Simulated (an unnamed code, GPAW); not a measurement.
## Optical spectrum of BiAs (model structure), level by level

How far do the settings move the optical read-outs of BiAs (model structure)? The structure is a model built here, which may or may not match a known phase. It was built so: All Sb replaced by Bi in the R-3m structure of SbAs. The cell is first relaxed with the unnamed code.

Calculated with GPAW 26.7.0; DFT, revPBE, plane-wave PAW (GPAW data sets), scalar-relativistic, RPA, optical limit.

## Step 1: Set-up

Symmetry: R-3m, No. 166, trigonal system. The conventional cell has a = 4.152 Å, b = 4.152 Å, c = 11.177 Å, α = 90.00°, β = 90.00°, γ = 120.00°. Nearest to Bi lie 6 As at 3.04 Å. Nearest to As lie 6 Bi at 3.04 Å. All Sb replaced by Bi in the R-3m structure of SbAs. Farther neighbours are not listed.

## Step 2: Relaxation

Spectra hang on bond lengths, so the cell is first brought to its minimum.

This step: DFT, revPBE, plane-wave PAW, default files, scalar-relativistic, relaxation (unnamed code).

input.yaml reads:

```yaml
crystal:
  lattice:
    - [2.07594099, 1.19854509, 3.7257438]
    - [-2.07594099, 1.19854509, 3.7257438]
    - [0.0, -2.39709018, 3.7257438]
  atoms:
    - { symbol: Bi, position: [0.5, 0.5, 0.5] }
    - { symbol: As, position: [0.0, 0.0, 0.0] }
kpoints:
  mp_grid: { grid: [7, 7, 7] }
scf:
  occupations: { method: fermi_dirac, width: 0.05 }
hamiltonian:
  xc: revpbe
output:
  forces: true
  stress: true
relax:
  f_tol: 0.02
  max_steps: 50
  cell: {}
```

Started as:

```console
$ dft run input.yaml --threads 1 --pin off --max-ram 4096MiB --backend cpu --events-out ev --progress --plain --runs-dir out
```

Numbers of over 12 decimals in the logs are rounded to 6 here.

What it wrote:

```text
Engine: dft, aarch64-unknown-linux-gnu
Pseudopotentials: kind: paw
Pseudopotential: Bi, paw, valence charge 15, recommended cutoff 420 eV (normal), Bi.paw
Pseudopotential: As, paw, valence charge 15, recommended cutoff 420 eV (normal), As.paw
Functional definition: revPBE
  parameter kappa = 1.245
  parameter beta = 0.066725
  exchange = pbe_x(kappa = kappa, mu = beta*pi^2/3)
[...]
--- Relaxed structure (4 steps of the walk, 4 accepted, 1 SCFs on fresh bases) ---
  F+E_penalty+E_count = -17267.90995803 eV   max|allowed force component| = 3.287e-31 eV/Å   (the final SCF, on the basis selected at the relaxed cell)
  cell:  # Å, volume = 55.7920 Å³
    - [2.145051, 1.238446, 3.500308]
    - [-2.145051, 1.238446, 3.500308]
    - [0, -2.476892, 3.500308]
  atoms:
    - { symbol: Bi, position: [0.5, 0.5, 0.500000] }
    - { symbol: As, position: [0, 0, 0] }
[key lines of the parts left out:]
SCF converged after 6 iterations
Free energy (F): -17267.909958 eV
Fermi energy:    10.246595 eV
P = ⅓ Tr σ = -0.0037 GPa (-0.037 kbar)
```

The job ended after 9.6 s (1 thread of Arm Neoverse V2, shared host; peak memory 0.36 GiB).

Relaxation path:

| step | energy less that of the first step (eV) | largest force component (eV/Å) | pressure (GPa) | volume (Å³) |
| --- | --- | --- | --- | --- |
| 1 | 0.0000 | 0.0000 | 0.01 | 55.62 |
| 2 | -0.0518 | 0.0000 | -0.06 | 55.84 |
| 3 | -0.0532 | 0.0000 | 0.09 | 55.70 |
| 4 | -0.0539 | 0.0000 | 0.00 | 55.79 |
| 5* | -0.0540 | 0.0000 | 0.00 | 55.79 |

Relaxation steps marked * repeat the geometry before them on a plane-wave basis chosen anew for their cell, so energy and pressure can jump there.

Forces are held to the 12 operations that the run works with; a distortion that breaks them can't arise in this run.

| cell as run | before | after | change |
| --- | --- | --- | --- |
| a (Å) | 4.430 | 4.288 | -3.2 % |
| b (Å) | 4.430 | 4.288 | -3.2 % |
| c (Å) | 4.430 | 4.288 | -3.2 % |
| α (°) | 55.88 | 60.03 | +7.4 % |
| β (°) | 55.88 | 60.03 | +7.4 % |
| γ (°) | 55.88 | 60.03 | +7.4 % |
| volume (Å³/atom) | 27.81 | 27.90 | +0.3 % |

Final coordinates:

```xyz
2
Lattice="2.1451 1.2384 3.5003 -2.1451 1.2384 3.5003 0.0000 -2.4769 3.5003" Properties=species:S:1:pos:R:3 pbc="T T T"
Bi    0.0000    0.0000    5.2505
As    0.0000    0.0000    0.0000
```

The relaxation ends with a pressure of 0.00 GPa.

## Step 3: Ground state

First the ground state: is it a metal or has it a gap?

This step: DFT, revPBE, plane-wave PAW (GPAW data sets), scalar-relativistic, ground state (GPAW 26.7.0).

gs.py reads:

```python
from ase import Atoms
from ase.dft.bandgap import bandgap
from gpaw import GPAW, PW, FermiDirac

atoms = Atoms(['Bi', 'As'],
              cell=[[2.14505115, 1.23844586, 3.50030790],
                    [-2.14505115, 1.23844586, 3.50030790],
                    [0.00000000, -2.47689172, 3.50030790]],
              scaled_positions=[[0.50000000, 0.50000000, 0.50000000],
                                [1.00000000, 1.00000000, 1.00000000]],
              pbc=[True, True, True])
atoms.calc = GPAW(mode=PW(500), xc='revPBE', kpts={'size': (6, 6, 6), 'gamma': True},
                  occupations=FermiDirac(0.05), maxiter=150, txt='gs.txt')
print('energy (eV)', atoms.get_potential_energy())
print('Fermi level (eV)', atoms.calc.get_fermi_level())
print('valence electrons', atoms.calc.get_number_of_electrons())
print('gap (eV)', bandgap(atoms.calc, output=None)[0])
print('direct gap (eV)', bandgap(atoms.calc, direct=True, output=None)[0])
atoms.calc.write('gs.gpw')
```

Started as:

```console
$ OMP_NUM_THREADS=1 python gs.py
```

What it wrote:

```text
__  _  _
 | _ |_)|_||  |
 |__||  | ||/\| - 26.7.0

Versions:
  Python: 3.12.14
  ASE:    3.29.0
  Numpy:  2.5.5
  Scipy:  1.18.1
  Libxc:  7.0.0

Input parameters:
  mode=PW(ecut=500.0),
  kpts=MonkhorstPack(size=(6, 6, 6), gamma=True),
  maxiter=150,
  occupations=Occupations(name='fermi-dirac', width=0.05, fixmagmom=False),
  xc=XC(name='revPBE')

Diagonalizing LCAO Hamiltonian
Converting LCAO to pw mode

       As

[...]
|         11 |        10.114 |     0.000 |
|         12 |        10.114 |     0.000 |

Gap: 0.095 eV
Transition (v -> c):
  (s=0, k=11, n=9, [0.17, 0.00, 0.17]) -> (s=0, k=67, n=10, [0.50, 0.50, 0.50])
Direct/indirect transitions are different
Direct gap: 0.161 eV
Transition at: (s=0, k=3, n=9, [0.00, 0.00, 0.50])

--- standard output ---
energy (eV) -8.643307
Fermi level (eV) 6.480703
valence electrons 20.0
gap (eV) 0.095114
direct gap (eV) 0.161175
[key lines of the parts left out:]
Converged in 9 steps
Free energy:      -8.646916
dipole moment: (-0.000000, -0.000000, -34.845897)  # |e|*Ang
```

This step gave:

| Quantity | Value |
| --- | --- |
| energy | -8.643 eV |
| Fermi energy | 6.481 eV |
| electrons | 20 |

The gap, 0.10 eV, is so small that the occupations stay smeared, and the carriers that the smearing makes get a Drude term.

## Step 4: Bands for the response

The response needs many more empty bands than the density does.

This step: DFT, revPBE, plane-wave PAW (GPAW data sets), scalar-relativistic, bands at fixed density (GPAW 26.7.0).

nscf.py reads:

```python
from ase.dft.bandgap import bandgap
from gpaw import GPAW, FermiDirac

calc = GPAW('gs.gpw').fixed_density(kpts={'size': (12, 12, 12), 'gamma': True}, nbands=44, convergence={'bands': 38},
                                    occupations=FermiDirac(0.05), txt='nscf.txt')
print('gap (eV)', bandgap(calc, output=None)[0])
print('direct gap (eV)', bandgap(calc, direct=True, output=None)[0])
print('top band over the Fermi level (eV)', min(calc.get_eigenvalues(kpt=k)[37] for k in range(len(calc.get_ibz_k_points()))) - calc.get_fermi_level())
calc.write('full.gpw', mode='all')
```

Started as:

```console
$ OMP_NUM_THREADS=1 python nscf.py
```

What it wrote:

```text
Diagonalizing LCAO Hamiltonian
Converting LCAO to pw mode
convergence criteria:
- Maximum integral of absolute [eigenst]ate change: 4e-08 eV^2 / valence electron
maximum number of iterations: 150

SCF iterations
|iter     |      energy | eigst |  dens |
|iter:   1||             | +3.58 |       |
|iter:   2||             | +2.15 |       |
|iter:   3||             | +1.13 |       |
[...]
|iter:  13||             | -6.80 |       |
|iter:  14||             | -7.29 |       |
|iter:  15||             | -7.74c|       |
SCF steps: 15
  __  _  _
 | _ |_)|_||  |
 |__||  | ||/\| - 26.7.0

Versions:
  Python: 3.12.14
  ASE:    3.29.0
  Numpy:  2.5.5
  Scipy:  1.18.1
  Libxc:  7.0.0

Input parameters:
  mode=PW(ecut=500.0),
  convergence={'bands': 38},
  gpts=array([24, 24, 24]),
  kpts=MonkhorstPack(size=(12, 12, 12), gamma=True),
  maxiter=150,
  nbands=44,
  occupations=Occupations(name='fermi-dirac', width=0.05, fixmagmom=False),
  parallel={},
  xc=XC(name='revPBE')

--- standard output ---
gap (eV) 0.094343
direct gap (eV) 0.161175
top band over the Fermi level (eV) 28.386665
```

## Step 5: Dielectric function, RPA

Local fields let the induced charge screen the field inside the cell, which as a rule lowers ε, most along directions where the density is uneven.

This step: DFT, revPBE, plane-wave PAW (GPAW data sets), scalar-relativistic, RPA, optical limit (GPAW 26.7.0).

df.py reads:

```python
from gpaw.response.df import DielectricFunction

df = DielectricFunction('full.gpw', frequencies={'type': 'nonlinear', 'domega0': 0.03, 'omega2': 8},
                        ecut=50,
                        eta=0.2,
                        nbands=38,
                        rate=0.03,
                        txt='df.txt')
for direction in ['x', 'z']:
    df.get_dielectric_function(xc='RPA', direction=direction, filename=f'df_{direction}.csv')
```

Started as:

```console
$ OMP_NUM_THREADS=1 python df.py
```

What it wrote:

```text
Using integrator: PointIntegrator
NonLinearFrequencyDescriptor(from 0.000 to 56.140 eV, 480 points)
Nonperiodic BCs:  [False False False]
Using integrator: PointIntegrator
NonLinearFrequencyDescriptor(from 0.000 to 56.140 eV, 480 points)
Nonperiodic BCs:  [False False False]
Using integrator: PointIntegrator

Calculating chi0 body with:
    Ground state adapter containing:
    Number of spins: 1
    Number of kpoints: 1728
    Number of irreducible kpoints: 476
    Number of completely occupied states: 7
    Number of partially occupied states: 13

[...]
Integral kind: spectral function wings

Calculating drude chi0 with:
    Number of frequency points:480
    Plasma frequency decay rate: 0.03 eV

    Ground state adapter containing:
    Number of spins: 1
    Number of kpoints: 1728
    Number of irreducible kpoints: 476
    Number of completely occupied states: 7
    Number of partially occupied states: 13

Symmetries of q_c:
    Direct symmetries (Uq -> q): 4
    Indirect symmetries (TUq -> q): 0
In total 4 allowed symmetries.

476 groups of equivalent kpoints. 72.453704% reduction.

Integral kind: intraband
Plasma frequency:
[[1.6+0.j 0. +0.j 0. -0.j]
 [0. +0.j 1.6+0.j 0. +0.j]
 [0. -0.j 0. +0.j 1.6+0.j]]
```

Read-outs, printed or worked out from the files:

- centre of weight of the strongest loss peak in the window: 16.53 eV

The Im ε has structure finer than the step of the table below, so its rows give means over 1 eV, whole bins alone (the curve runs from 0.305 to 28.4 eV). Peaks (eV: height): E ∥ x 0.7: 308; E ∥ z 0.7: 307.

Sum at mesh points, not converged in k. The Im ε by photon energy; means over each step:

| photon energy (eV) | E ∥ x | E ∥ z |
| --- | --- | --- |
| 1 | 172 | 171 |
| 2 | 18.1 | 18.1 |
| 3 | 4.28 | 4.28 |
| 4 | 1.78 | 1.78 |
| 5 | 1.31 | 1.31 |
| 6 | 2.75 | 2.77 |
| 7 | 4.22 | 4.22 |
| 8 | 2.71 | 2.71 |
| 9 | 1.65 | 1.65 |
| 10 | 1.09 | 1.09 |
| 11 | 0.870 | 0.871 |
| 12 | 0.727 | 0.728 |
| 13 | 0.572 | 0.572 |
| 14 | 0.438 | 0.439 |
| 15 | 0.372 | 0.372 |
| 16 | 0.358 | 0.359 |
| 17 | 0.455 | 0.456 |
| 18 | 0.319 | 0.318 |
| 19 | 0.201 | 0.202 |
| 20 | 0.171 | 0.171 |
| 21 | 0.144 | 0.145 |
| 22 | 0.122 | 0.122 |
| 23 | 0.140 | 0.140 |
| 24 | 0.245 | 0.245 |
| 25 | 0.245 | 0.245 |
| 26 | 0.239 | 0.239 |
| 27 | 0.244 | 0.245 |

## Step 6: Carrier damping, 0.01 eV

The Drude term's damping is changed.

Edit df.py of step 5 so:

```diff
@@ -6,5 +6,5 @@
                         nbands=38,
-                        rate=0.03,
+                        rate=0.01,
                         txt='df.txt')
-for direction in ['x', 'z']:
+for direction in ['x']:
     df.get_dielectric_function(xc='RPA', direction=direction, filename=f'df_{direction}.csv')
```

Started as:

```console
$ OMP_NUM_THREADS=1 python df.py
```

What it wrote:

```text
Using integrator: PointIntegrator
NonLinearFrequencyDescriptor(from 0.000 to 56.140 eV, 480 points)
Nonperiodic BCs:  [False False False]
Using integrator: PointIntegrator
NonLinearFrequencyDescriptor(from 0.000 to 56.140 eV, 480 points)
Nonperiodic BCs:  [False False False]
Using integrator: PointIntegrator

Calculating chi0 body with:
    Ground state adapter containing:
    Number of spins: 1
    Number of kpoints: 1728
    Number of irreducible kpoints: 476
    Number of completely occupied states: 7
    Number of partially occupied states: 13

[...]
Integral kind: spectral function wings

Calculating drude chi0 with:
    Number of frequency points:480
    Plasma frequency decay rate: 0.01 eV

    Ground state adapter containing:
    Number of spins: 1
    Number of kpoints: 1728
    Number of irreducible kpoints: 476
    Number of completely occupied states: 7
    Number of partially occupied states: 13

Symmetries of q_c:
    Direct symmetries (Uq -> q): 4
    Indirect symmetries (TUq -> q): 0
In total 4 allowed symmetries.

476 groups of equivalent kpoints. 72.453704% reduction.

Integral kind: intraband
Plasma frequency:
[[1.6+0.j 0. +0.j 0. -0.j]
 [0. +0.j 1.6+0.j 0. +0.j]
 [0. -0.j 0. +0.j 1.6+0.j]]
```

The Im ε has structure finer than the step of the table below, so its rows give means over 1 eV, whole bins alone (the curve runs from 0.305 to 28.4 eV). Peaks (eV: height): base run 0.7: 308; carrier damping, 0.01 eV 0.7: 308.

The runs together. Table of Im ε by photon energy; means over each step:

| photon energy (eV) | base run | carrier damping, 0.01 eV |
| --- | --- | --- |
| 1 | 172 | 171 |
| 2 | 18.1 | 18.1 |
| 3 | 4.28 | 4.28 |
| 4 | 1.78 | 1.78 |
| 5 | 1.31 | 1.31 |
| 6 | 2.75 | 2.75 |
| 7 | 4.22 | 4.22 |
| 8 | 2.71 | 2.71 |
| 9 | 1.65 | 1.65 |
| 10 | 1.09 | 1.09 |
| 11 | 0.870 | 0.870 |
| 12 | 0.727 | 0.727 |
| 13 | 0.572 | 0.572 |
| 14 | 0.438 | 0.438 |
| 15 | 0.372 | 0.372 |
| 16 | 0.358 | 0.358 |
| 17 | 0.455 | 0.455 |
| 18 | 0.319 | 0.319 |
| 19 | 0.201 | 0.201 |
| 20 | 0.171 | 0.171 |
| 21 | 0.144 | 0.144 |
| 22 | 0.122 | 0.122 |
| 23 | 0.140 | 0.140 |
| 24 | 0.245 | 0.245 |
| 25 | 0.245 | 0.245 |
| 26 | 0.239 | 0.239 |
| 27 | 0.244 | 0.244 |

The centre of weight of the strongest loss peak stays at 16.5 eV.

[end of part 1 of 2]

[Machine, clock and banner lines and Python warnings are left out of the logs.]

[Logs are printed without paths, hosts, clocks, repeated set-up lines and the standing remarks that a program may print on its own settings, such as how far it seeks lower states.]

[Hosts, paths, dates, database ids (printed as entryN), source tags and the programs' standing remarks are cut or masked in the printed files.]
